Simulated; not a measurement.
# Bands by layer and vacuum level of trilayer T-SnSe2, part 4 of 4

Wanted: the bands by layer, the work function or ionisation potential, and valence spectra of trilayer T-SnSe2. Spin–orbit coupling is left out of the bands unless a step names it.

DFT, PBEsol, plane-wave PAW, default files, scalar-relativistic.

So far, gap on the k-mesh (eV): step 2 (relaxation) 0.596; step 3 (layer-resolved bands, DOS and potential) 0.510; step 4 (field of 0.05 V/Å) 0.509; step 5 (field of 0.1 V/Å) 0.506.

### 6. Field of 0.2 V/Å

A field of 0.2 V/Å is put across the sheets, as a gate would, with the atoms held; the dipole correction keeps the images out.

Input file input.yaml:

```yaml
crystal:
  lattice:
    - [3.8110000001, 0.0, 0.0]
    - [-1.9055000001, 3.3004228139, 0.0]
    - [0.0, 0.0, 30.327728]
  atoms:
    - { symbol: Se, position: [0.3333333333, 0.6666666667, 0.7400538887] }
    - { symbol: Sn, position: [0.0, 0.0, 0.6880900811] }
    - { symbol: Se, position: [0.6666666667, 0.3333333333, 0.635964668] }
    - { symbol: Se, position: [0.3333333333, 0.6666666667, 0.5519914999] }
    - { symbol: Sn, position: [0.0, 0.0, 0.5] }
    - { symbol: Se, position: [0.6666666667, 0.3333333333, 0.4480085001] }
    - { symbol: Se, position: [0.3333333333, 0.6666666667, 0.364035332] }
    - { symbol: Sn, position: [0.0, 0.0, 0.3119099189] }
    - { symbol: Se, position: [0.6666666667, 0.3333333333, 0.2599461113] }
kpoints:
  mp_grid: { grid: [12, 12, 1] }
  band_path:
    path:
      - [0.3333333333333, 0.3333333333333, 0.0]
      - [0.0, 0.0, 0.0]
      - [0.5, 0.0, 0.0]
      - [0.3333333333333, 0.3333333333333, 0.0]
    npoints: 16
scf:
  occupations: { method: fermi_dirac, width: 0.02 }
  n_extra_bands: 13
hamiltonian:
  xc: pbesol
  pseudopotentials: { kind: paw }
output:
  forces: true
  write_potential: true
  volumetric_format: []
  fatbands: true
efield:
  axis: 3
  dipole_correction: true
  amplitude: 0.2
```

On the command line:

```
$ dft run input.yaml --threads 4 --pin off --max-ram 11264MiB --backend cpu --events-out ev --progress --plain --runs-dir out
```

Numbers of over 12 decimals in the logs are rounded to 6 here.

What it wrote:

```text
[...]
Crystal: 9 atoms, lattice volume = 381.459 Å³
Basis set: ecut = 420 eV, 7481 PW (Γ), exchange–correlation on 54×54×432 points (8 copies of the dense FFT grid, shifted against one another)
Bands: 82, of which v1, the nominal top of the filled ones, is band 69 counted from 1 (68 counted from 0)
Symmetry: 6 space group operations
k-points: 19 of 144 (time reversal used)
[...]
SCF iter  14: F=-50397.563604 eV  HF=-50397.563604 eV  |F-HF|=1.09e-7  |Δ(HF+E_count)|=   5.22e-8  Δρ=1.70e-6  dr2=7.19e-8  ethr=7.25e-11  p=0.223 e·Å  D=1.06e-1 V/Å  ΔV_dip=-3.21 eV  dr2_dipole=3.97e-8  V_vac-E_F(+/−)=6.47/4.35 eV  ⟨swp⟩=8.3  Hψ=9883  notcnv=0
SCF 1 converged in 14 iterations: F = -50397.563604 eV  dr2 = 7.19e-8
[...]
SCF converged after 14 iterations
Free energy (F): -50397.563604 eV
[...]
Internal energy: -50397.563604 eV  (E = F + TS)
E sigma→0 (E₀):  -50397.563604 eV
Entropy (-TS):   -0.000000 eV (-0.000 meV/atom)
Fermi energy:    2.998940 eV
Dipole field:    D = 0.106047 V/Å  (p = 0.223555 e·Å, saw-weighted, corrected)
Work function:   not extracted (applied field tilts the vacuum); planar V_es + V_field profile in the machine report
[...]
--- Forces (eV/Å), atoms counted from 1 ---
  atom   1  Se     0.00000000     0.00000000     0.05717108
  atom   2  Sn     0.00000000    -0.00000000     0.12976896
  atom   3  Se    -0.00000000    -0.00000000    -0.00688347
  atom   4  Se     0.00000000     0.00000000     0.00530828
  atom   5  Sn     0.00000000     0.00000000     0.03420380
  atom   6  Se    -0.00000000    -0.00000000    -0.03788437
  atom   7  Se     0.00000000     0.00000000    -0.03475815
  atom   8  Sn     0.00000000     0.00000000    -0.03882758
  atom   9  Se    -0.00000000    -0.00000000    -0.10812570
  max |Σ_I F_I| component: 2.71e-5 eV/Å
--- Band table (eV; the first three rows and the last of 19) ---
  k-point 0: bands = [... 65 lower, 2.3171, 2.3171, 2.4458, 2.4458, 3.6730, 4.3924, 5.0155, 5.4237, ... 9 higher]
  k-point 1: bands = [... 65 lower, 2.1741, 2.3823, 2.5281, 2.5703, 4.2672, 4.6675, 4.9861, 5.8174, ... 9 higher]
  k-point 2: bands = [... 65 lower, 2.1117, 2.3864, 2.5776, 2.6730, 4.3355, 4.6937, 5.0050, 6.1499, ... 9 higher]
  k-point 18: bands = [... 65 lower, 1.5457, 1.5577, 2.2643, 2.2854, 3.4856, 4.2202, 4.9478, 7.1008, ... 9 higher]
```

It took 1.7 min on 4 threads of Intel Xeon at 2.50GHz (Skylake/Cascade Lake), shared host; peak memory 1.6 GiB.

Numbers from this step:

- free energy: -50397.5636 eV
- Fermi energy: 2.999 eV
- gap on the k-mesh: 0.4818 eV
- gap on the path: 0.4576 eV
- least direct gap on the path: 0.8712 eV
- valence top on path: 0.0206 eV
- dipole of the cell along the normal: 0.223 e*A

The electronic bands at the labelled points (eV, zero at the valence-band maximum; v1 is the highest filled band, c1 the lowest empty one):

```
  point     v4     v3     v2     v1    c1    c2    c3    c4
      K  -1.21  -1.20  -0.49  -0.47  0.73  1.47  2.19  4.35
halfway  -1.28  -0.96  -0.33  -0.19  1.75  1.81  1.94  4.21
      Γ  -0.44  -0.44  -0.31  -0.31  0.92  1.64  2.26  2.67
halfway  -0.79  -0.46  -0.25  -0.22  1.03  1.54  1.94  3.64
      M  -1.11  -1.02  -0.71  -0.40  0.48  0.58  1.03  3.47
halfway  -1.36  -1.09  -0.74  -0.49  1.12  1.35  1.49  4.25
      K  -1.21  -1.20  -0.49  -0.47  0.73  1.47  2.19  4.35
```

The two runs compared:

```
              quantity  this run  base run  difference
  gap on the path (eV)    0.4576     0.477     -0.0194
gap on the k-mesh (eV)   0.48180   0.51005     -0.0283
```

The path shows an indirect gap of 0.46 eV (valence top between K and Γ, conduction bottom between Γ and M). The least direct gap is 0.87 eV.

### 7. Field of 0.3 V/Å

A field of 0.3 V/Å is put across the sheets, as a gate would, with the atoms held; the dipole correction keeps the images out.

Changes to input.yaml since step 6:

```diff
@@ -38,2 +38,2 @@
   dipole_correction: true
-  amplitude: 0.2
+  amplitude: 0.3
```

What it wrote:

```text
[...]
Crystal: 9 atoms, lattice volume = 381.459 Å³
Basis set: ecut = 420 eV, 7481 PW (Γ), exchange–correlation on 54×54×432 points (8 copies of the dense FFT grid, shifted against one another)
Bands: 82, of which v1, the nominal top of the filled ones, is band 69 counted from 1 (68 counted from 0)
Symmetry: 6 space group operations
k-points: 19 of 144 (time reversal used)
[...]
SCF iter  14: F=-50397.591503 eV  HF=-50397.591503 eV  |F-HF|=1.34e-7  |Δ(HF+E_count)|=   3.06e-9  Δρ=1.61e-6  dr2=7.63e-8  ethr=7.25e-11  p=0.335 e·Å  D=1.59e-1 V/Å  ΔV_dip=-4.82 eV  dr2_dipole=6.27e-8  V_vac-E_F(+/−)=6.98/3.80 eV  ⟨swp⟩=9.0  Hψ=9593  notcnv=0
SCF 1 converged in 14 iterations: F = -50397.591503 eV  dr2 = 7.63e-8
[...]
SCF converged after 14 iterations
Free energy (F): -50397.591503 eV
[...]
Internal energy: -50397.591502 eV  (E = F + TS)
E sigma→0 (E₀):  -50397.591502 eV
Entropy (-TS):   -0.000000 eV (-0.000 meV/atom)
Fermi energy:    2.990531 eV
Dipole field:    D = 0.159053 V/Å  (p = 0.335296 e·Å, saw-weighted, corrected)
Work function:   not extracted (applied field tilts the vacuum); planar V_es + V_field profile in the machine report
[...]
--- Forces (eV/Å), atoms counted from 1 ---
  atom   1  Se     0.00000000     0.00000000     0.04617163
  atom   2  Sn     0.00000000     0.00000000     0.15278356
  atom   3  Se    -0.00000000    -0.00000000    -0.01839737
  atom   4  Se     0.00000000     0.00000000    -0.00170512
  atom   5  Sn     0.00000000     0.00000000     0.05114130
  atom   6  Se    -0.00000000    -0.00000000    -0.04698792
  atom   7  Se     0.00000000     0.00000000    -0.04400629
  atom   8  Sn    -0.00000000     0.00000000    -0.01651020
  atom   9  Se    -0.00000000    -0.00000000    -0.12253616
  max |Σ_I F_I| component: 4.66e-5 eV/Å
--- Band table (eV; the first three rows and the last of 19) ---
  k-point 0: bands = [... 65 lower, 2.3062, 2.3062, 2.4677, 2.4677, 3.6673, 4.3908, 5.0134, 5.4149, ... 9 higher]
  k-point 1: bands = [... 65 lower, 2.1635, 2.3708, 2.5476, 2.5716, 4.2567, 4.6666, 4.9916, 5.7957, ... 9 higher]
  k-point 2: bands = [... 65 lower, 2.1021, 2.3778, 2.5921, 2.6745, 4.3266, 4.6893, 5.0132, 6.1321, ... 9 higher]
  k-point 18: bands = [... 65 lower, 1.5407, 1.5586, 2.2618, 2.2934, 3.4802, 4.2179, 4.9507, 7.0862, ... 9 higher]
```

Elapsed: 1.7 min, on 4 threads; peak memory 1.6 GiB; 6.7 min of CPU time.

Numbers from this step:

- free energy: -50397.5915 eV
- Fermi energy: 2.991 eV
- gap on the k-mesh: 0.4545 eV
- gap on the path: 0.4337 eV
- least direct gap on the path: 0.8481 eV
- valence top on path: 0.0208 eV
- dipole of the cell along the normal: 0.335 e*A

Electronic bands along the path, in eV, zero at the valence-band maximum; v1 is the highest filled band, c1 the lowest empty one:

```
  point     v4     v3     v2     v1    c1    c2    c3    c4
      K  -1.22  -1.20  -0.50  -0.46  0.72  1.46  2.19  4.33
halfway  -1.29  -0.95  -0.34  -0.19  1.74  1.79  1.97  4.19
      Γ  -0.45  -0.45  -0.29  -0.29  0.91  1.63  2.26  2.66
halfway  -0.81  -0.47  -0.25  -0.21  1.02  1.54  1.94  3.61
      M  -1.12  -1.00  -0.72  -0.40  0.45  0.59  1.03  3.46
halfway  -1.36  -1.09  -0.74  -0.49  1.10  1.34  1.50  4.24
      K  -1.22  -1.20  -0.50  -0.46  0.72  1.46  2.19  4.33
```

Side by side:

```
              quantity  this run  base run  difference
  gap on the path (eV)    0.4337     0.477     -0.0433
gap on the k-mesh (eV)   0.45448   0.51005     -0.0556
```

The two runs differ clearly in the gap on the k-mesh: 0.454 eV against 0.510 eV.

### 8. Field of 0.4 V/Å

A field of 0.4 V/Å is put across the sheets, as a gate would, with the atoms held; the dipole correction keeps the images out.

Changes to input.yaml since step 7:

```diff
@@ -38,2 +38,2 @@
   dipole_correction: true
-  amplitude: 0.3
+  amplitude: 0.4
```

What it wrote:

```text
[...]
Crystal: 9 atoms, lattice volume = 381.459 Å³
Basis set: ecut = 420 eV, 7481 PW (Γ), exchange–correlation on 54×54×432 points (8 copies of the dense FFT grid, shifted against one another)
Bands: 82, of which v1, the nominal top of the filled ones, is band 69 counted from 1 (68 counted from 0)
Symmetry: 6 space group operations
k-points: 19 of 144 (time reversal used)
[...]
SCF iter  10: F=-50397.630569 eV  HF=-50397.630569 eV  |F-HF|=3.89e-8  |Δ(HF+E_count)|=   1.29e-8  Δρ=3.01e-6  dr2=6.15e-8  ethr=7.25e-11  p=0.447 e·Å  D=2.12e-1 V/Å  ΔV_dip=-6.42 eV  dr2_dipole=4.26e-9  V_vac-E_F(+/−)=7.48/3.25 eV  ⟨swp⟩=18.8  Hψ=12719  notcnv=0
SCF 1 converged in 10 iterations: F = -50397.630569 eV  dr2 = 6.15e-8
  Residual-converged pass: ⟨swp⟩=1.0  Hψ=1634  notcnv=0  max |occ|·‖R‖ = 7.0e-9 eV (tolerance 1.0e-8 eV)  dr2=6.15e-8  dr2_onsite=6.87e-9  max |Δocc| = 1.2e-13
[...]
SCF converged after 10 iterations
Free energy (F): -50397.630569 eV
[...]
Internal energy: -50397.630568 eV  (E = F + TS)
E sigma→0 (E₀):  -50397.630568 eV
Entropy (-TS):   -0.000001 eV (-0.000 meV/atom)
Fermi energy:    2.980851 eV
Dipole field:    D = 0.211759 V/Å  (p = 0.446405 e·Å, saw-weighted, corrected)
Work function:   not extracted (applied field tilts the vacuum); planar V_es + V_field profile in the machine report
[...]
--- Forces (eV/Å), atoms counted from 1 ---
  atom   1  Se     0.00000000     0.00000000     0.03605802
  atom   2  Sn     0.00000000     0.00000000     0.17558719
  atom   3  Se    -0.00000000    -0.00000000    -0.03014319
  atom   4  Se     0.00000000     0.00000000    -0.00812768
  atom   5  Sn     0.00000000     0.00000000     0.06772613
  atom   6  Se    -0.00000000    -0.00000000    -0.05627261
  atom   7  Se     0.00000000     0.00000000    -0.05282203
  atom   8  Sn     0.00000000     0.00000000     0.00566250
  atom   9  Se    -0.00000000    -0.00000000    -0.13760507
  max |Σ_I F_I| component: 6.33e-5 eV/Å
--- Band table (eV; the first three rows and the last of 19) ---
  k-point 0: bands = [... 65 lower, 2.2972, 2.2972, 2.4920, 2.4920, 3.6594, 4.3886, 5.0104, 5.4032, ... 9 higher]
  k-point 1: bands = [... 65 lower, 2.1492, 2.3595, 2.5697, 2.5734, 4.2425, 4.6653, 4.9991, 5.7690, ... 9 higher]
  k-point 2: bands = [... 65 lower, 2.0890, 2.3679, 2.6096, 2.6766, 4.3145, 4.6835, 5.0239, 6.1077, ... 9 higher]
  k-point 18: bands = [... 65 lower, 1.5348, 1.5587, 2.2604, 2.3023, 3.4728, 4.2148, 4.9546, 7.0693, ... 9 higher]
```

Run time: 97 s. Hardware: 4 threads; peak memory 1.6 GiB.

Numbers from this step:

```
free energy                         : -50397.6306 eV
Fermi energy                        : 2.981 eV
gap on the k-mesh                   : 0.4250 eV
gap on the path                     : 0.4039 eV
least direct gap on the path        : 0.8152 eV
valence top on path                 : 0.0211 eV
dipole of the cell along the normal : 0.447 e*A
```

Electronic bands along the path, in eV, zero at the valence-band maximum; v1 is the highest filled band, c1 the lowest empty one:

```
  point     v4     v3     v2     v1    c1    c2    c3    c4
      K  -1.23  -1.20  -0.50  -0.46  0.71  1.45  2.19  4.31
halfway  -1.30  -0.94  -0.35  -0.18  1.71  1.78  1.99  4.15
      Γ  -0.46  -0.46  -0.27  -0.27  0.90  1.63  2.25  2.64
halfway  -0.82  -0.48  -0.25  -0.20  1.01  1.53  1.95  3.58
      M  -1.13  -0.98  -0.73  -0.39  0.42  0.60  1.04  3.43
halfway  -1.36  -1.10  -0.74  -0.48  1.08  1.33  1.52  4.22
      K  -1.23  -1.20  -0.50  -0.46  0.71  1.45  2.19  4.31
```

Side by side:

```
              quantity  this run  base run  difference
  gap on the path (eV)    0.4039     0.477     -0.0731
gap on the k-mesh (eV)   0.42498   0.51005     -0.0851
```

The two runs differ clearly in the gap on the k-mesh: 0.425 eV against 0.510 eV.

### 9. Outcome

```
ionisation potential          : 5.70 eV
electron affinity (Kohn–Sham) : 5.22 eV
```

What this shows: The valence top of trilayer T-SnSe2 lies 5.70 eV below the vacuum and the lowest empty level 5.22 eV. The gap on the path is indirect, from a point between K and Γ to a point between Γ and M. At 21.2 eV the valence spectrum has its highest listed peaks within 10.6 eV at 0.7 eV (Se 4p) and 2.8 eV (Se 4p). At 1486.7 eV the valence spectrum has its highest listed peaks within 13 eV at 0.7 eV (Se 4p), 2.8 eV (Se 4p), 7.3 eV (mixed, Sn 5s leading) and 12.1 eV (Se 4s), and the deeper Sn 4d line at 21.3 eV is higher still (without the spin–orbit splitting that a measurement shows). The shell named is the one with most of the intensity, cross sections included, not always the one with most states there. In the main run, from 1486.7 eV towards hard X-rays the Se 4s share grows by 16 points, as its cross section falls more slowly with photon energy than those of the shells it gains on. With a field of 0.4 V/Å along the normal, the gap on the path moves from 0.48 to 0.40 eV. The in-plane lattice is the parent's, not this functional's own, and band edges are sensitive to such strain. Where the k-mesh misses a band edge that the path finds, ionisation potential and affinity are moved to the path's edges (step: bands). Semilocal functionals put filled localised shells such as Sn 4d too near the top of the filled states. Spin–orbit coupling is left out, which matters for the heavy atoms here. The affinity uses the Kohn–Sham gap, which is too small, so the true affinity is lower and the true ionisation potential usually higher.

[Logs are printed without paths, hosts, clocks, repeated set-up lines and the standing remarks that a program may print on its own settings, such as how far it seeks lower states.]

[Hosts, paths, dates, database ids (printed as entryN), source tags and the programs' standing remarks are cut or masked in the printed files.]

[Maps of the electrostatic potential energy from the program leave out the sawtooth potential of an applied field or a dipole correction, so their vacuum need not be flat; work functions include it.]
